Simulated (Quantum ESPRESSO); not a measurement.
# Magnetic state of CoTe from several starts

Wanted: the moments of CoTe and the energy of each order that was tried.

Program: Quantum ESPRESSO 7.5. Level of theory: PBEsol; plane waves with GBRV 1.5 PBEsol potentials, no spin-orbit coupling. Results are calculated unless marked as measured.

The database entry behind the starting cell differs from later determinations by our own check (0.1 to 0.3 % short, probably kX units), so it need not match the best structure at ambient conditions.

**1. The structure**

The structure is hexagonal, space group P6_3/mmc (No. 194). The conventional cell has a = 3.886 Å, b = 3.886 Å, c = 5.360 Å, α = 90.00°, β = 90.00°, γ = 120.00°. Co has 6 Te at 2.61 Å and 2 Co at 2.68 Å nearest. Nearest to Te lie 6 Co at 2.61 Å. Farther neighbours and most contacts between anions are not listed.

The cell comes from the Crystallography Open Database.

**2. Run 1, typed as ferro ++**

The signs are those of the starting moments on the seeded atoms, the atoms that are given a moment.

Contents of pw.in:

```
&CONTROL
  calculation = 'scf'
  prefix = 'pwscf'
  outdir = './tmp'
  pseudo_dir = './pseudo'
  disk_io = 'nowf'
/
&SYSTEM
  ibrav = 0
  nat = 4
  ntyp = 2
  ecutwfc = 40
  ecutrho = 280
  nbnd = 35
  occupations = 'smearing'
  smearing = 'fd'
  degauss = 0.00367493
  nspin = 2
  starting_magnetization(1) = 0.1765
  starting_magnetization(2) = 0
/
&ELECTRONS
  conv_thr = 8d-09
  electron_maxstep = 150
  mixing_beta = 0.3
/
ATOMIC_SPECIES
Co     58.9332 co_pbesol_v1.2.uspp.F.UPF
Te    127.6000 te_pbesol_v1.uspp.F.UPF
CELL_PARAMETERS angstrom
   3.8860000000    0.0000000000    0.0000000000
  -1.9430000000    3.3653747191    0.0000000000
   0.0000000000    0.0000000000    5.3600000000
ATOMIC_POSITIONS crystal
Co      0.0000000000    0.0000000000    0.0000000000
Co      0.0000000000    0.0000000000    0.5000000000
Te      0.3333333333    0.6666666667    0.2500000000
Te      0.6666666667    0.3333333333    0.7500000000
K_POINTS automatic
6 6 6 0 0 0
```

The run is started by

```
> OMP_NUM_THREADS=1 mpirun -n 4 pw.x -nk 4 -in pw.in > pw.out
```

The program printed:

```text
Program PWSCF v.7.5 starts

     Message from routine setup:
     using ibrav=0 with symmetry is DISCOURAGED, use correct ibrav instead

     K-points division:     npool     =       4
     Subspace diagonalization in iterative solution of the eigenvalue problem:

     G-vector sticks info
     --------------------
     sticks:   dense  smooth     PW     G-vecs:    dense   smooth      PW
     Sum        1039     595    187                37511    16151    2693

     Using Slab Decomposition

     bravais-lattice index     =            0
     lattice parameter (alat)  =       7.3435  a.u.
     unit-cell volume          =     473.0397 (a.u.)^3
     number of atoms/cell      =            4
     number of atomic types    =            2
     number of electrons       =        46.00
     number of Kohn-Sham states=           35
     kinetic-energy cutoff     =      40.0000  Ry
     charge density cutoff     =     280.0000  Ry
     scf convergence threshold =      8.0E-09
     mixing beta               =       0.3000
     number of iterations used =            8  plain     mixing
     Exchange-correlation= SLA  PW   PSX  PSC
                           (   1   4  10   8   0   0   0)

     celldm(1)=   7.343476  celldm(2)=   0.000000  celldm(3)=   0.000000
     celldm(4)=   0.000000  celldm(5)=   0.000000  celldm(6)=   0.000000

     crystal axes: (cart. coord. in units of alat)
               a(1) = (   1.000000   0.000000   0.000000 )
               a(2) = (  -0.500000   0.866025   0.000000 )
               a(3) = (   0.000000   0.000000   1.379310 )

     reciprocal axes: (cart. coord. in units 2 pi/alat)
               b(1) = (  1.000000  0.577350 -0.000000 )
               b(2) = (  0.000000  1.154701  0.000000 )
               b(3) = (  0.000000 -0.000000  0.725000 )

     PseudoPot. # 1 for Co read from file:
     co_pbesol_v1.2.uspp.F.UPF
     Pseudo is Ultrasoft + core correction, Zval = 17.0
     Generated by new atomic code, or converted to UPF format
     Using radial grid of  863 points,  6 beta functions with:
                l(1) =   0
                l(2) =   0
                l(3) =   1
                l(4) =   1
                l(5) =   2
                l(6) =   2
     Q(r) pseudized with  8 coefficients,  rinner =    1.200   1.200   1.200
                                                       1.200   1.200

     PseudoPot. # 2 for Te read from file:
     te_pbesol_v1.uspp.F.UPF
     Pseudo is Ultrasoft + core correction, Zval =  6.0
     Generated by new atomic code, or converted to UPF format
     Using radial grid of  891 points,  5 beta functions with:
                l(1) =   0
                l(2) =   0
                l(3) =   1
                l(4) =   1
                l(5) =   2
     Q(r) pseudized with  6 coefficients,  rinner =    1.800   1.800   1.800
                                                       1.800   1.800

     atomic species   valence    mass     pseudopotential
     Co               17.00    58.93320     Co( 1.00)
     Te                6.00   127.60000     Te( 1.00)

     Starting magnetic structure
     atomic species   magnetization
     Co              0.176
     Te              0.000

     24 Sym. Ops., with inversion, found (12 have fractional translation)

   Cartesian axes

     site n.     atom                  positions (alat units)
         1        Co     tau(   1) = (   0.0000000   0.0000000   0.0000000  )
         2        Co     tau(   2) = (   0.0000000   0.0000000   0.6896552  )
         3        Te     tau(   3) = (  -0.0000000   0.5773503   0.3448276  )
         4        Te     tau(   4) = (   0.5000000   0.2886751   1.0344828  )

     number of k points=    28  Fermi-Dirac smearing, width (Ry)=  0.0037
                       cart. coord. in units 2pi/alat
        k(    1) = (   0.0000000   0.0000000   0.0000000), wk =   0.0046296
        k(    2) = (   0.0000000   0.0000000   0.1208333), wk =   0.0092593
        k(    3) = (   0.0000000   0.0000000   0.2416667), wk =   0.0092593
        k(    4) = (   0.0000000   0.0000000  -0.3625000), wk =   0.0046296
        k(    5) = (   0.0000000   0.1924501   0.0000000), wk =   0.0277778
        [... 23 further k-points ...]

     Dense  grid:    37511 G-vectors     FFT dimensions: (  40,  40,  54)

     Smooth grid:    16151 G-vectors     FFT dimensions: (  30,  30,  48)

     Check: negative core charge=   -0.000012
     Generating pointlists ...
     new r_m :   0.2774 (alat units)  2.0371 (a.u.) for type    1
     new r_m :   0.2774 (alat units)  2.0371 (a.u.) for type    2

     Initial potential from superposition of free atoms

     starting charge      43.9996, renormalised to      46.0000
     Starting wfcs are   34 randomized atomic wfcs +    1 random wfcs

     Self-consistent Calculation

     iteration #  1     ecut=    40.00 Ry     beta= 0.30
     Davidson diagonalization with overlap
     ethr =  1.00E-02,  avg # of iterations =  5.4

     total energy              =    -640.98786377 Ry
     estimated scf accuracy    <      23.50977077 Ry

     total magnetization       =     4.04 Bohr mag/cell
     absolute magnetization    =     4.26 Bohr mag/cell

     iteration #  2     ecut=    40.00 Ry     beta= 0.30
     Davidson diagonalization with overlap
     ethr =  1.00E-02,  avg # of iterations =  3.1

     total energy              =    -648.05821399 Ry
     estimated scf accuracy    <      23.94016730 Ry

     total magnetization       =     0.31 Bohr mag/cell
     absolute magnetization    =     0.40 Bohr mag/cell

     iteration #  3     ecut=    40.00 Ry     beta= 0.30
     Davidson diagonalization with overlap
     ethr =  1.00E-02,  avg # of iterations =  2.0

     total energy              =    -649.10199497 Ry
     estimated scf accuracy    <       1.78514786 Ry

     total magnetization       =     1.37 Bohr mag/cell
     absolute magnetization    =     1.81 Bohr mag/cell

     [... further iterations left out ...]

     iteration # 19     ecut=    40.00 Ry     beta= 0.30
     Davidson diagonalization with overlap
     ethr =  9.01E-09,  avg # of iterations =  2.1

     total energy              =    -649.42585941 Ry
     estimated scf accuracy    <       0.00000012 Ry

     total magnetization       =    -0.01 Bohr mag/cell
     absolute magnetization    =     0.01 Bohr mag/cell

     iteration # 20     ecut=    40.00 Ry     beta= 0.30
     Davidson diagonalization with overlap
     ethr =  2.57E-10,  avg # of iterations =  3.1

     total energy              =    -649.42586109 Ry
     estimated scf accuracy    <       0.00000006 Ry

     total magnetization       =     0.00 Bohr mag/cell
     absolute magnetization    =     0.00 Bohr mag/cell

     iteration # 21     ecut=    40.00 Ry     beta= 0.30
     Davidson diagonalization with overlap
     ethr =  1.35E-10,  avg # of iterations =  3.0

     total energy              =    -649.42586153 Ry
     estimated scf accuracy    <       0.00000001 Ry

     total magnetization       =    -0.00 Bohr mag/cell
     absolute magnetization    =     0.00 Bohr mag/cell

     iteration # 22     ecut=    40.00 Ry     beta= 0.30
     Davidson diagonalization with overlap
     ethr =  2.87E-11,  avg # of iterations =  2.7

     Magnetic moment per site  (integrated on atomic sphere of radius R)
     atom   1 (R=0.277)  charge= 15.9435  magn=  0.0004
     atom   2 (R=0.277)  charge= 15.9435  magn=  0.0004
     atom   3 (R=0.277)  charge=  2.9032  magn=  0.0000
     atom   4 (R=0.277)  charge=  2.9032  magn=  0.0000

     End of self-consistent calculation

     [... lines left out ...]
     the Fermi energy is    12.9142 ev

!    total energy              =    -649.42586165 Ry
     estimated scf accuracy    <          2.6E-09 Ry
     smearing contrib. (-TS)   =      -0.00226468 Ry
     internal energy E=F+TS    =    -649.42359697 Ry

     The total energy is F=E-TS. E is the sum of the following terms:
     one-electron contribution =    -478.99159415 Ry
     hartree contribution      =     263.25069735 Ry
     xc contribution           =     -93.73326784 Ry
     ewald contribution        =    -339.94943233 Ry

     total magnetization       =     0.00 Bohr mag/cell
     absolute magnetization    =     0.00 Bohr mag/cell

     convergence has been achieved in  22 iterations

=------------------------------------------------------------------------------=
   JOB DONE.
=------------------------------------------------------------------------------=
```

Elapsed: 28 s, on 4 MPI ranks of Intel Xeon Platinum 8375C at 2.90GHz (Ice Lake), shared host; peak memory 0.47 GiB; 1.8 min of CPU time.

Spin moment in the atom's sphere by atom:

| atom | spin moment in the atom's sphere (μB) |
| --- | --- |
| Co1 | 0.0004 |
| Co2 | 0.0004 |
| Te3 | 0.0000 |
| Te4 | 0.0000 |

Read from the output:

```yaml
smearing_term_ts: 0.03081 eV
magnetization: 0 μB
absolute_magnetization: 0 μB
final_state: non-magnetic
```

**3. Run 2, typed as antiferro q=(0,1/2,0) +−−+**

This order needs a doubled cell of 8 atoms. The wavevector q is in fractions of the reciprocal vectors of the crystal's primitive cell, as the cells of these inputs are built from it; moments change sign between cells as cos(2π q·R).

Contents of pw.in:

```
&CONTROL
  calculation = 'scf'
  prefix = 'pwscf'
  outdir = './tmp'
  pseudo_dir = './pseudo'
  disk_io = 'nowf'
/
&SYSTEM
  ibrav = 0
  nat = 8
  ntyp = 3
  ecutwfc = 40
  ecutrho = 280
  nbnd = 59
  occupations = 'smearing'
  smearing = 'fd'
  degauss = 0.00367493
  nspin = 2
  starting_magnetization(1) = 0.1765
  starting_magnetization(2) = -0.1765
  starting_magnetization(3) = 0
/
&ELECTRONS
  conv_thr = 1.6d-08
  electron_maxstep = 150
  mixing_beta = 0.3
/
ATOMIC_SPECIES
Co1    58.9332 co_pbesol_v1.2.uspp.F.UPF
Co2    58.9332 co_pbesol_v1.2.uspp.F.UPF
Te    127.6000 te_pbesol_v1.uspp.F.UPF
CELL_PARAMETERS angstrom
   3.8860000000    0.0000000000    0.0000000000
  -3.8860000000    6.7307494382    0.0000000000
   0.0000000000    0.0000000000    5.3600000000
ATOMIC_POSITIONS crystal
Co1     0.0000000000    0.0000000000    0.0000000000
Co2     0.0000000000    0.5000000000    0.0000000000
Co2     0.0000000000    0.0000000000    0.5000000000
Co1     0.0000000000    0.5000000000    0.5000000000
Te      0.3333333333    0.3333333334    0.2500000000
Te      0.3333333333    0.8333333333    0.2500000000
Te      0.6666666667    0.1666666666    0.7500000000
Te      0.6666666667    0.6666666666    0.7500000000
K_POINTS automatic
6 3 6 0 0 0
```

The program printed:

```text
[banner, memory and clock lines left out]
Program PWSCF v.7.5 starts

     Message from routine setup:
     using ibrav=0 with symmetry is DISCOURAGED, use correct ibrav instead

     bravais-lattice index     =            0
     lattice parameter (alat)  =       7.3435  a.u.
     unit-cell volume          =     946.0795 (a.u.)^3
     number of atoms/cell      =            8
     number of atomic types    =            3
     number of electrons       =        92.00
     number of Kohn-Sham states=           59
     kinetic-energy cutoff     =      40.0000  Ry
     charge density cutoff     =     280.0000  Ry
     scf convergence threshold =      1.6E-08
     mixing beta               =       0.3000
     number of iterations used =            8  plain     mixing
     Exchange-correlation= SLA  PW   PSX  PSC
                           (   1   4  10   8   0   0   0)

     celldm(1)=   7.343476  celldm(2)=   0.000000  celldm(3)=   0.000000
     celldm(4)=   0.000000  celldm(5)=   0.000000  celldm(6)=   0.000000

     crystal axes: (cart. coord. in units of alat)
               a(1) = (   1.000000   0.000000   0.000000 )
               a(2) = (  -1.000000   1.732051   0.000000 )
               a(3) = (   0.000000   0.000000   1.379310 )

     reciprocal axes: (cart. coord. in units 2 pi/alat)
               b(1) = (  1.000000  0.577350 -0.000000 )
               b(2) = (  0.000000  0.577350  0.000000 )
               b(3) = (  0.000000 -0.000000  0.725000 )

     PseudoPot. # 1 for Co read from file:
     co_pbesol_v1.2.uspp.F.UPF
     Pseudo is Ultrasoft + core correction, Zval = 17.0

     PseudoPot. # 2 for Co read from file:
     co_pbesol_v1.2.uspp.F.UPF
     Pseudo is Ultrasoft + core correction, Zval = 17.0

     PseudoPot. # 3 for Te read from file:
     te_pbesol_v1.uspp.F.UPF
     Pseudo is Ultrasoft + core correction, Zval =  6.0

     atomic species   valence    mass     pseudopotential
     Co1              17.00    58.93320     Co( 1.00)
     Co2              17.00    58.93320     Co( 1.00)
     Te                6.00   127.60000     Te( 1.00)

     Starting magnetic structure
     atomic species   magnetization
     Co1             0.176
     Co2            -0.176
     Te              0.000

      8 Sym. Ops., with inversion, found ( 4 have fractional translation)

   Cartesian axes

     site n.     atom                  positions (alat units)
         1        Co1    tau(   1) = (   0.0000000   0.0000000   0.0000000  )
         2        Co2    tau(   2) = (  -0.5000000   0.8660254   0.0000000  )
         3        Co2    tau(   3) = (   0.0000000   0.0000000   0.6896552  )
         4        Co1    tau(   4) = (  -0.5000000   0.8660254   0.6896552  )
         5        Te     tau(   5) = (  -0.0000000   0.5773503   0.3448276  )
         6        Te     tau(   6) = (  -0.5000000   1.4433757   0.3448276  )
         7        Te     tau(   7) = (   0.5000000   0.2886751   1.0344828  )
         8        Te     tau(   8) = (   0.0000000   1.1547005   1.0344828  )

     number of k points=    32  Fermi-Dirac smearing, width (Ry)=  0.0037
                       cart. coord. in units 2pi/alat
        k(    1) = (   0.0000000   0.0000000   0.0000000), wk =   0.0092593
        k(    2) = (   0.0000000   0.0000000   0.1208333), wk =   0.0185185
        k(    3) = (   0.0000000   0.0000000   0.2416667), wk =   0.0185185
        k(    4) = (   0.0000000   0.0000000  -0.3625000), wk =   0.0092593
        k(    5) = (   0.0000000   0.1924501   0.0000000), wk =   0.0185185
        [... 27 further k-points ...]

     Dense  grid:    74897 G-vectors     FFT dimensions: (  40,  80,  54)

     Smooth grid:    32307 G-vectors     FFT dimensions: (  30,  60,  48)

     Check: negative core charge=   -0.000012
     Generating pointlists ...
     new r_m :   0.2774 (alat units)  2.0371 (a.u.) for type    1
     new r_m :   0.2774 (alat units)  2.0371 (a.u.) for type    2
     new r_m :   0.2774 (alat units)  2.0371 (a.u.) for type    3

     Initial potential from superposition of free atoms

     starting charge      87.9992, renormalised to      92.0000
     Starting wfcs are   68 randomized atomic wfcs

     Self-consistent Calculation

     iteration #  1     ecut=    40.00 Ry     beta= 0.30
     Davidson diagonalization with overlap
     ethr =  1.00E-02,  avg # of iterations =  3.8

     total energy              =   -1282.65388460 Ry
     estimated scf accuracy    <      45.46517283 Ry

     total magnetization       =     0.01 Bohr mag/cell
     absolute magnetization    =     8.90 Bohr mag/cell

     iteration #  2     ecut=    40.00 Ry     beta= 0.30
     Davidson diagonalization with overlap
     ethr =  1.00E-02,  avg # of iterations =  3.2

     total energy              =   -1296.04520456 Ry
     estimated scf accuracy    <      46.45961607 Ry

     total magnetization       =     0.00 Bohr mag/cell
     absolute magnetization    =     0.68 Bohr mag/cell

     [... further iterations left out ...]

     iteration # 26     ecut=    40.00 Ry     beta= 0.30
     Davidson diagonalization with overlap
     ethr =  1.37E-10,  avg # of iterations =  5.0

     total energy              =   -1298.85172314 Ry
     estimated scf accuracy    <       0.00000002 Ry

     total magnetization       =     0.00 Bohr mag/cell
     absolute magnetization    =     0.03 Bohr mag/cell

     iteration # 27     ecut=    40.00 Ry     beta= 0.30
     Davidson diagonalization with overlap
     ethr =  2.66E-11,  avg # of iterations =  3.0

     Magnetic moment per site  (integrated on atomic sphere of radius R)
     atom   1 (R=0.277)  charge= 15.9435  magn=  0.0049
     atom   2 (R=0.277)  charge= 15.9436  magn= -0.0046
     atom   3 (R=0.277)  charge= 15.9436  magn= -0.0046
     atom   4 (R=0.277)  charge= 15.9435  magn=  0.0049
     atom   5 (R=0.277)  charge=  2.9031  magn=  0.0000
     atom   6 (R=0.277)  charge=  2.9031  magn=  0.0000
     atom   7 (R=0.277)  charge=  2.9031  magn=  0.0000
     atom   8 (R=0.277)  charge=  2.9031  magn=  0.0000

     End of self-consistent calculation

     [... lines left out ...]
     the Fermi energy is    12.9142 ev

!    total energy              =   -1298.85172324 Ry
     estimated scf accuracy    <          7.1E-09 Ry
     smearing contrib. (-TS)   =      -0.00452920 Ry
     internal energy E=F+TS    =   -1298.84719404 Ry

     The total energy is F=E-TS. E is the sum of the following terms:
     one-electron contribution =    -957.98403471 Ry
     hartree contribution      =     526.50229813 Ry
     xc contribution           =    -187.46659280 Ry
     ewald contribution        =    -679.89886466 Ry

     total magnetization       =     0.00 Bohr mag/cell
     absolute magnetization    =     0.02 Bohr mag/cell

     convergence has been achieved in  27 iterations
```

The job ended after 2.6 min (4 MPI ranks; peak memory 0.99 GiB; 10 min of CPU time).

Spin moment in the atom's sphere by atom:

| atom | spin moment in the atom's sphere (μB) |
| --- | --- |
| Co1 | 0.0049 |
| Co2 | -0.0046 |
| Co3 | -0.0046 |
| Co4 | 0.0049 |
| Te5 | 0.0000 |
| Te6 | 0.0000 |
| Te7 | 0.0000 |
| Te8 | 0.0000 |

This step gave:

| Property | Result |
| --- | --- |
| smearing term TS | 0.06162 eV |
| magnetization | 0 μB |
| absolute magnetization | 0.021 μB |
| final state | non-magnetic |

(Part 1 of 2 ends here.)

[Logs and program files are shortened in this print: banners, set-up blocks, solver, clock and traceback lines can be left out without a mark of their own.]

[Logs are printed without paths, hosts, clocks, repeated set-up lines and the standing remarks that a program may print on its own settings, such as how far it seeks lower states.]

[Hosts, paths, dates, database ids (printed as entryN), source tags and the programs' standing remarks are cut or masked in the printed files.]

[Where a cell is said to come from a database of computed structures, the database is the Materials Project.]
